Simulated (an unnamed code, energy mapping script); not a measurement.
# NiO2: exchange couplings from total energies

Aim: the exchange couplings of NiO2 from the energies of a few collinear orders, and the ordering temperature that they give.

Calculated with the unnamed code; r²SCAN; plane waves, collinear spin, no spin–orbit coupling.

**1. Set-up**

Symmetry: C2/m, No. 12, monoclinic system. The conventional cell has a = 4.875 Å, b = 2.814 Å, c = 4.802 Å, α = 90.00°, β = 109.55°, γ = 90.00°. Nearest to Ni lie 6 O at 1.92 to 1.95 Å. Nearest to O lie 3 Ni at 1.92 to 1.95 Å. Farther neighbours and most contacts between anions are not listed.

Coordinates:

```cif
data_structure
_symmetry_space_group_name_H-M 'P 1'
_symmetry_Int_Tables_number 1
_cell_length_a 2.8146
_cell_length_b 2.8146
_cell_length_c 4.8023
_cell_angle_alpha 106.851
_cell_angle_beta 106.851
_cell_angle_gamma 59.987
_cell_volume 31.04
loop_
_atom_site_label
_atom_site_type_symbol
_atom_site_fract_x
_atom_site_fract_y
_atom_site_fract_z
_atom_site_occupancy
Ni1 Ni 0.00000 0.00000 0.00000 1
O2 O 0.73800 0.73800 0.23100 1
O3 O 0.26200 0.26200 0.76900 1
```

The meta-GGA has less self-interaction than a GGA and tends to give larger moments than a GGA does.

**2. Order 1: parallel, cell A of 6 atoms**

The parallel order is the zero of energy for this cell and mesh.

The input, input.yaml:

```yaml
crystal:
  lattice:
    - [0.0, -2.8141, 0.0]
    - [0.83037772, 1.40705, 4.525305737]
    - [-4.8754, 0.0, 0.0]
  atoms:
    - { symbol: Ni, position: [0.5, 0.0, 0.5], spin: 2.0 }
    - { symbol: Ni, position: [0.0, 0.0, 0.0], spin: 2.0 }
    - { symbol: O, position: [0.6155, 0.231, 0.8775] }
    - { symbol: O, position: [0.1155, 0.231, 0.3775] }
    - { symbol: O, position: [0.8845, 0.769, 0.6225] }
    - { symbol: O, position: [0.3845, 0.769, 0.1225] }
magnetization:
  spin_polarized: true
kpoints:
  mp_grid: { grid: [6, 6, 4] }
hamiltonian:
  xc: r2scan
scf:
  occupations: { method: fermi_dirac, width: 0.05 }
output:
  eigenvalues: true
```

On the command line:

```console
$ dft run input.yaml --threads 4 --pin off --max-ram 8192MiB --backend cpu --events-out ev --progress --plain --runs-dir out
```

Numbers of over 12 decimals in the logs are rounded to 6 here.

Output:

```text
Engine: dft, aarch64-unknown-linux-gnu
Pseudopotentials: kind: paw
Pseudopotential: Ni, paw, valence charge 18, recommended cutoff 500 eV (meta_gga), Ni.paw
Pseudopotential: O, paw, valence charge 6, recommended cutoff 500 eV (meta_gga), O.paw
Functional definition: r2SCAN
  parameter k0 = 0.174
  parameter k1 = 0.065
  parameter a1 = 4.9479
  exchange = r2scan_x(k0 = k0, k1 = k1, a1 = a1)
  correlation = r2scan_c
Crystal: 6 atoms, lattice volume = 62.087 Å³
Basis set: ecut = 500 eV, 1587 PW (Γ), exchange–correlation on 96×144×144 points (64 copies of the dense FFT grid, shifted against one another)
Bands: 39, of which v1, the nominal top of the filled ones, is band 30 counted from 1 (29 counted from 0)
Symmetry: 8 space group operations
Space group: C2/m (ITA 12), of the structure as read, at distance tolerance 4.0e-5 Å
Magnetic group: BNS 12.58 (UNI 65), of the structure as read, at distance tolerance 4.0e-5 Å
k-points: 47 of 144
Non-local potential: Ni, projectors of the file, l = 0: 3, l = 1: 2, l = 2: 3, l = 3: 1
Non-local potential: O, projectors of the file, l = 0: 2, l = 1: 2, l = 2: 1
PAW form: soft (Blöchl's): semilocal exchange-correlation on the pseudo side does not see the compensation charge
PAW frozen core: Ni, regenerated for the run's functional (the file was generated under x = pbe(κ = 0.804, μ = 0.219515), c = pbe(β = 0.066725))
PAW frozen core: O, regenerated for the run's functional (the file was generated under x = pbe(κ = 0.804, μ = 0.219515), c = pbe(β = 0.066725))
PAW one-centre angular grid: Ni, 590 points (default); XC on 160 Gauss nodes
PAW one-centre angular grid: O, 302 points (default); XC on 160 Gauss nodes
Initial density: superposition of atomic densities (chi_scale 0.1, normalization cell, long waves kept (reshape's long-wave potential 0.20 eV rms))
Starting moments: Σ|m| = 4 μB on 2 of 6 sites
Initial wavefunctions: pseudopotential atomic-orbital guess
Functional: x = r2scan, c = r2scan; τ floored in thin density (d = 2e-4 eV/Å³)
SCF iter   1: F=—  HF=-13954.385392 eV  |F-HF|=—  |Δ(HF+E_count)|=         —  Δρ=1.84e-1 (↑6.12e-2 ↓1.84e-1)  dr2=2.38e1  dr2_τ=9.20e-2  dr2_m=4.11e0  M=0.996 μB ∫|m|=2.457 μB  β_m=0.40  ethr=3.10e-3  ⟨swp⟩=6.1  Hψ=14225  notcnv=0  defer=1
Mixer restart at iter 1: flushing history
preconditioner: auto → Kerker (q_TF=auto, 2.713 Å⁻¹)  [metal: Δε(μ)=0.010 eV  Ē_g=13.910 eV  σ=0.050 eV  W_gap=0.05  n_scr=18 (ndim 8)  ℏωp=31.3 eV  f_vac=0.065  D(μ)=5.66/eV (n_scr^D=62)]
spin=Collinear: Kerker preconditioning applied to the charge; magnetization (m = ρ↑ − ρ↓) channel mixes plain (no charge-response kernel on spin).
SCF iter   2: F=—  HF=-13956.492874 eV  |F-HF|=—  |Δ(HF+E_count)|=    2.11e0  Δρ=8.31e-2 (↑5.29e-2 ↓8.31e-2)  dr2=2.81e0  dr2_τ=5.16e-2  dr2_m=1.94e0  M=0.775 μB ∫|m|=2.523 μB  β_m=0.43  ethr=3.10e-3  ⟨swp⟩=3.6  Hψ=8352  notcnv=0  defer=275  κ⁻¹=1.0e0(r=1)
SCF iter   3: F=—  HF=-13957.681931 eV  |F-HF|=—  |Δ(HF+E_count)|=    1.19e0  Δρ=5.94e-2 (↑4.40e-2 ↓5.94e-2)  dr2=1.53e0  dr2_τ=1.90e-2  dr2_m=1.13e0  M=0.180 μB ∫|m|=2.355 μB  β_m=0.54  ethr=3.10e-3  ⟨swp⟩=2.0  Hψ=4879  notcnv=0  defer=282  κ⁻¹=1.5e-2(r=2)
SCF iter   4: F=—  HF=-13958.627860 eV  |F-HF|=—  |Δ(HF+E_count)|=   9.46e-1  Δρ=2.22e-2 (↑2.22e-2 ↓2.18e-2)  dr2=5.04e-1  dr2_τ=1.23e-2  dr2_m=1.11e-1  M=0.000 μB ∫|m|=1.722 μB  β_m=0.35  ethr=2.56e-3  ⟨swp⟩=3.3  Hψ=5993  notcnv=0  defer=282  κ⁻¹=6.5e-3(r=3)
SCF iter   5: F=—  HF=-13958.891778 eV  |F-HF|=—  |Δ(HF+E_count)|=   2.64e-1  Δρ=1.61e-2 (↑1.61e-2 ↓1.10e-2)  dr2=2.55e-1  dr2_τ=1.96e-3  dr2_m=5.19e-2  M=0.000 μB ∫|m|=1.613 μB  β_m=0.47  ethr=8.39e-4  ⟨swp⟩=2.3  Hψ=5058  notcnv=0  defer=252  κ⁻¹=1.3e-3(r=4)
SCF iter   6: F=—  HF=-13959.125099 eV  |F-HF|=—  |Δ(HF+E_count)|=         —  Δρ=1.54e-2 (↑1.54e-2 ↓9.60e-3)  dr2=1.33e-1  dr2_τ=2.77e-3  dr2_m=5.44e-2  M=0.000 μB ∫|m|=0.981 μB  β_m=0.30  ethr=4.26e-4  ⟨swp⟩=3.0  Hψ=7135  notcnv=0  defer=252
Mixer restart at iter 6: flushing history
SCF iter   7: F=—  HF=-13959.146027 eV  |F-HF|=—  |Δ(HF+E_count)|=   2.09e-2  Δρ=1.15e-2 (↑1.15e-2 ↓9.15e-3)  dr2=4.92e-2  dr2_τ=1.33e-3  dr2_m=4.79e-2  M=0.000 μB ∫|m|=0.884 μB  β_m=0.30  ethr=2.22e-4  ⟨swp⟩=2.2  Hψ=4430  notcnv=0  defer=234  κ⁻¹=1.0e0(r=1)
SCF iter   8: F=—  HF=-13959.177362 eV  |F-HF|=—  |Δ(HF+E_count)|=   3.13e-2  Δρ=9.45e-3 (↑7.92e-3 ↓9.45e-3)  dr2=1.92e-2  dr2_τ=6.32e-4  dr2_m=3.93e-2  M=0.000 μB ∫|m|=0.710 μB  β_m=0.30  ethr=8.19e-5  ⟨swp⟩=2.6  Hψ=5383  notcnv=0  defer=195  κ⁻¹=2.2e-2(r=2)
[...]
SCF iter  14: F=—  HF=-13959.213289 eV  |F-HF|=—  |Δ(HF+E_count)|=   2.29e-4  Δρ=2.27e-4 (↑2.27e-4 ↓1.20e-4)  dr2=6.32e-5  dr2_τ=3.28e-7  dr2_m=4.41e-6  M=0.000 μB ∫|m|=0.003 μB  β_m=0.30  ethr=1.33e-6  ⟨swp⟩=2.0  Hψ=4572  notcnv=0  defer=144  κ⁻¹=1.4e-5(r=8)
SCF iter  15: F=—  HF=-13959.213294 eV  |F-HF|=—  |Δ(HF+E_count)|=   5.60e-6  Δρ=8.37e-5 (↑7.37e-5 ↓8.37e-5)  dr2=7.22e-6  dr2_τ=6.79e-8  dr2_m=6.05e-7  M=0.000 μB ∫|m|=0.002 μB  β_m=0.30  ethr=1.05e-7  ⟨swp⟩=2.1  Hψ=5297  notcnv=0  defer=140  κ⁻¹=1.8e-5(r=8)
SCF iter  16: F=—  HF=-13959.213294 eV  |F-HF|=—  |Δ(HF+E_count)|=   4.31e-7  Δρ=3.82e-5 (↑3.82e-5 ↓2.81e-5)  dr2=6.93e-7  dr2_τ=1.35e-8  dr2_m=3.69e-7  M=0.000 μB ∫|m|=0.002 μB  β_m=0.30  ethr=1.20e-8  ⟨swp⟩=2.0  Hψ=6087  notcnv=0  defer=140  κ⁻¹=6.4e-6(r=8)
SCF iter  17: F=—  HF=-13959.213294 eV  |F-HF|=—  |Δ(HF+E_count)|=   4.34e-7  Δρ=3.16e-5 (↑3.16e-5 ↓2.55e-5)  dr2=7.87e-7  dr2_τ=7.65e-9  dr2_m=1.09e-7  M=0.000 μB ∫|m|=0.001 μB  β_m=0.30  ethr=1.15e-9  ⟨swp⟩=2.0  Hψ=5235  notcnv=0  defer=140  κ⁻¹=2.5e-6(r=8)
SCF iter  18: F=—  HF=-13959.213296 eV  |F-HF|=—  |Δ(HF+E_count)|=   1.78e-6  Δρ=2.52e-5 (↑2.52e-5 ↓1.81e-5)  dr2=8.06e-7  dr2_τ=3.87e-9  dr2_m=1.26e-8  M=0.000 μB ∫|m|=0.001 μB  β_m=0.30  ethr=1.15e-9  ⟨swp⟩=2.0  Hψ=6486  notcnv=0  defer=140  κ⁻¹=2.8e-7(r=8)
SCF iter  19: F=—  HF=-13959.213296 eV  |F-HF|=—  |Δ(HF+E_count)|=   2.98e-8  Δρ=2.76e-5 (↑2.76e-5 ↓1.87e-5)  dr2=9.53e-7  dr2_τ=5.09e-9  dr2_m=2.05e-8  M=0.000 μB ∫|m|=0.001 μB  β_m=0.30  ethr=1.15e-9  ⟨swp⟩=1.0  Hψ=3666  notcnv=0  defer=140  κ⁻¹=8.5e-7(r=8)
SCF iter  20: F=—  HF=-13959.213296 eV  |F-HF|=—  |Δ(HF+E_count)|=   2.40e-7  Δρ=1.81e-5 (↑1.81e-5 ↓1.56e-5)  dr2=4.65e-7  dr2_τ=1.97e-9  dr2_m=1.31e-9  M=0.000 μB ∫|m|=0.000 μB  β_m=0.30  ethr=1.15e-9  ⟨swp⟩=1.5  Hψ=4506  notcnv=0  defer=140  κ⁻¹=3.5e-7(r=8)
SCF iter  21: F=—  HF=-13959.213296 eV  |F-HF|=—  |Δ(HF+E_count)|=   4.52e-8  Δρ=3.95e-6 (↑3.95e-6 ↓3.68e-6)  dr2=2.31e-8  dr2_τ=1.15e-10  dr2_m=1.43e-10  M=-0.000 μB ∫|m|=0.000 μB  β_m=0.30  ethr=7.76e-10  ⟨swp⟩=2.0  Hψ=4905  notcnv=0  defer=140  κ⁻¹=6.7e-7(r=8)
SCF iter  22: F=—  HF=-13959.213296 eV  |F-HF|=—  |Δ(HF+E_count)|=   2.84e-9  Δρ=2.20e-6 (↑2.20e-6 ↓2.08e-6)  dr2=6.90e-9  dr2_τ=4.96e-11  dr2_m=6.65e-11  M=-0.000 μB ∫|m|=0.000 μB  β_m=0.30  ethr=3.85e-11  ⟨swp⟩=7.9  Hψ=11194  notcnv=0  κ⁻¹=8.5e-7(r=8)
SCF iter  23: F=-13959.213296 eV  HF=-13959.213296 eV  |F-HF|=2.03e-9  |Δ(HF+E_count)|=   1.21e-9  Δρ=1.46e-6 (↑1.46e-6 ↓1.25e-6)  dr2=3.54e-9  dr2_τ=2.62e-11  dr2_m=1.08e-11  M=0.000 μB ∫|m|=0.000 μB  ethr=1.15e-11  ⟨swp⟩=2.7  Hψ=7071  notcnv=0
SCF 1 converged in 23 iterations: F = -13959.213296 eV  dr2 = 3.54e-9
  greatest PAW one-centre occupation: 1.000 electrons in one spin orbital (limit 2), on the Ni atom at site 1 (counted from 0), in its partial waves of l = 0
WARN: the starting moments were not kept: the SCF closed with an absolute magnetisation of 2.5e-5 μB, where they sum to 4 μB in size (2 sites). That is at most 0.1 of that sum. Measured as dr2_m measures the in/out step, that magnetisation stands 2.6e-10 eV from none, at or under the dr2_threshold of 1.0e-7 eV: it is no larger than a step whose dr2_m would equal this threshold. The system may hold no moment; this SCF [...]
this state was not tested for a lower state beside it, because the mixer in use, unlike msr1, does not test its closes by its own steps (another_mixer; see scf.mixing.algorithm and scf.lower_state_search)
SCF converged after 23 iterations
Magnetization: 0.0000 μB (30.0000 up, 30.0000 down)
Absolute magnetization: 0.0000 μB (∫|ρ↑−ρ↓|, with the PAW one-centre terms)
Spin contamination: 0.0000 ħ² per cell (⟨S²⟩ above its minimum at these occupations)
Per-site moments (μB) at R_I (Å): [(5.759115063588124e-6, 0.792939), (5.759115063588122e-6, 0.792939), (-2.9332061229557654e-6, 0.792939), (-2.9332061229557654e-6, 0.792939), (-2.9332061230183235e-6, 0.792939), (-2.933206123018324e-6, 0.792939)]
Free energy (F): -13959.213296 eV
Harris-Foulkes:  -13959.213296 eV  (|F-HF|=2.03e-9)
Internal energy: -13959.213295 eV  (E = F + TS)
E sigma→0 (E₀):  -13959.213295 eV
Entropy (-TS):   -0.000001 eV (-0.000 meV/atom)
Fermi energy:    7.359708 eV
--- Per-component energies (eV) ---
  E_band       = -1068.267148
  E_kinetic    = 1239.491044
  E_local      = -11405.766675  (includes V_loc(G=0)·N_el)
  E_nonlocal   = 1450.055425
  E_hartree    = 4737.565403
  E_xc         = -445.571700
  E_vxc        = -648.120284  (∫ρ·V_xc dr)
  E_paw        = -3903.123893  (= ΣΔE_a)
  E_vpaw       = -1222.900007  (= ΣTr[D̂ρ^β])
  E_aug_tail   = 0.005037  (compensation charges beyond the density's cutoff)
  E_vtau       = 43.831666  (kinetic-family band-sum trace: ∫τ·v_τ [+ j·A + Jᵃ·Aᵃ] dr)
  E_ewald      = -5631.140033
  E_core_change = -0.727901  (= ΣΔE_core)
  E_smearing   = -0.000001  (= −TS)
  E_closure    = -0.000000  (closes the sum)
  Σ components = -13959.213296   (vs F -13959.213296, Δ=0.00e0)
--- Band table (eV; the first three rows and the last of 94) ---
  k-point 0 ↑: bands = [... 26 lower, 5.9923, 6.1367, 6.2092, 6.5589, 8.4011, 8.9845, 8.9909, 9.1263, ... 5 higher]
  k-point 1 ↑: bands = [... 26 lower, 6.0688, 6.2239, 6.2429, 6.5951, 8.2954, 8.6112, 8.9595, 9.0481, ... 5 higher]
  k-point 2 ↑: bands = [... 26 lower, 6.1340, 6.1340, 6.3836, 6.3836, 8.2028, 8.2028, 8.9502, 8.9502, ... 5 higher]
  k-point 46 ↓: bands = [... 26 lower, 5.3516, 5.4071, 5.9680, 6.0629, 8.5143, 8.5539, 8.7222, 8.9055, ... 5 higher]
```

Run time: 15 s. Hardware: 4 threads of Arm Neoverse V2, shared host; peak memory 0.63 GiB; 56 s of CPU time.

Reading the cycles: dr2 is the Hartree energy of the density residual (eV), the measure of convergence; HF is the Harris–Foulkes estimate of the energy, which meets the free energy F at convergence.

No atom keeps a moment above 0.05 μB.

The run ends non-magnetic, not as typed: a moment turned or collapsed in the SCF or in the program's search for a lower state.

**3. Run 2 (parallel; cell B, 6 atoms)**

The parallel order again, as the reference for this cell.

This run holds the same structure in another cell (α 99.9 → 70.1°, γ 107.0 → 89.8°).

input.yaml, the sections that differ from step 2:

```yaml
crystal:
  lattice:
    - [-2.4377, 1.40705, 0.0]
    - [-0.83037772, -1.40705, -4.525305737]
    - [-2.4377, -4.22115, 0.0]
  atoms:
    - { symbol: Ni, position: [0.5, 0.0, 0.5], spin: 2.0 }
    - { symbol: Ni, position: [0.0, 0.0, 0.0], spin: 2.0 }
    - { symbol: O, position: [0.5085, 0.769, 0.2465] }
    - { symbol: O, position: [0.0085, 0.769, 0.7465] }
    - { symbol: O, position: [0.4915, 0.231, 0.7535] }
    - { symbol: O, position: [0.9915, 0.231, 0.2535] }
kpoints:
  mp_grid: { grid: [6, 4, 4] }
# magnetization, hamiltonian, scf, output: as in step 2
```

Output:

```text
[...]
Crystal: 6 atoms, lattice volume = 62.087 Å³
Basis set: ecut = 500 eV, 1571 PW (Γ), exchange–correlation on 96×144×144 points (64 copies of the dense FFT grid, shifted against one another)
Bands: 39, of which v1, the nominal top of the filled ones, is band 30 counted from 1 (29 counted from 0)
Symmetry: 4 space group operations
[...]
k-points: 52 of 96
[...]
Starting moments: Σ|m| = 4 μB on 2 of 6 sites
[...]
SCF iter   1: F=—  HF=-13954.374947 eV  |F-HF|=—  |Δ(HF+E_count)|=         —  Δρ=1.84e-1 (↑6.15e-2 ↓1.84e-1)  dr2=2.39e1  dr2_τ=9.29e-2  dr2_m=4.15e0  M=0.973 μB ∫|m|=2.467 μB  β_m=0.40  ethr=3.10e-3  ⟨swp⟩=6.1  Hψ=15599  notcnv=0  defer=1
[...]
SCF iter  22: F=-13959.213005 eV  HF=-13959.213005 eV  |F-HF|=2.89e-8  |Δ(HF+E_count)|=  5.82e-11  Δρ=4.19e-6 (↑4.18e-6 ↓4.19e-6)  dr2=3.52e-8  dr2_τ=1.90e-10  dr2_m=1.66e-11  M=-0.000 μB ∫|m|=0.000 μB  ethr=3.53e-11  ⟨swp⟩=7.9  Hψ=13799  notcnv=0
SCF 1 converged in 22 iterations: F = -13959.213005 eV  dr2 = 3.52e-8
[...]
SCF converged after 22 iterations
Magnetization: -0.0000 μB (30.0000 up, 30.0000 down)
Absolute magnetization: 0.0000 μB (∫|ρ↑−ρ↓|, with the PAW one-centre terms)
[...]
Per-site moments (μB) at R_I (Å): [(-1.639050674713448e-6, 0.792939), (-1.639050674713448e-6, 0.792939), (7.60790258559777e-7, 0.792939), (7.607902585597769e-7, 0.792939), (7.607902585820002e-7, 0.792939), (7.607902585820003e-7, 0.792939)]
Free energy (F): -13959.213005 eV
[...]
Internal energy: -13959.213004 eV  (E = F + TS)
E sigma→0 (E₀):  -13959.213004 eV
Entropy (-TS):   -0.000001 eV (-0.000 meV/atom)
Fermi energy:    7.366116 eV
[...]
--- Band table (eV; the first three rows and the last of 104) ---
  k-point 0 ↑: bands = [... 26 lower, 5.9923, 6.1370, 6.2091, 6.5591, 8.8784, 8.9909, 9.0378, 9.1264, ... 5 higher]
  k-point 1 ↑: bands = [... 26 lower, 5.8117, 6.1463, 6.3021, 6.5865, 8.7379, 8.7581, 8.9486, 8.9684, ... 5 higher]
  k-point 2 ↑: bands = [... 26 lower, 6.1210, 6.1210, 6.1873, 6.1873, 8.5436, 8.5436, 8.8690, 8.8690, ... 5 higher]
  k-point 51 ↓: bands = [... 26 lower, 5.2574, 5.3000, 5.5842, 5.6197, 8.8378, 8.8784, 9.0378, 9.1457, ... 5 higher]
```

Run time: 15 s. Hardware: 4 threads; peak memory 0.65 GiB; 59 s of CPU time.

No atom keeps a moment above 0.05 μB.

The run ends non-magnetic, not as typed: a moment turned or collapsed in the SCF or in the program's search for a lower state.

**4. The fit**

Each energy difference is a sum of couplings weighted by the pairs that the order reverses. A few near shells are fitted to the differences by least squares. Energies are those extrapolated to zero occupation width, not the free energies F.

The orders that converged (zero: parallel moments in the same cell):

```
                                         order  atoms  energy (meV a magnetic atom)  moments (μB)  moments kept as typed
parallel in cell A (typed; ended non-magnetic)      6                             -          0.00                     no
parallel in cell B (typed; ended non-magnetic)      6                             -          0.00                     no
```

No pair of orders in one cell converged with its signs kept, so no coupling can be fitted.

**5. What came out**

```
couplings : not obtained
```

In words: Only parallel starts were run, since none kept its moments as typed; they end non-magnetic.

[Logs and program files are shortened in this print: banners, set-up blocks, solver, clock and traceback lines can be left out without a mark of their own.]

[Logs are printed without paths, hosts, clocks, repeated set-up lines and the standing remarks that a program may print on its own settings, such as how far it seeks lower states.]

[Hosts, paths, dates, database ids (printed as entryN), source tags and the programs' standing remarks are cut or masked in the printed files.]

[Where a cell is said to come from a database of computed structures, the database is the Materials Project.]
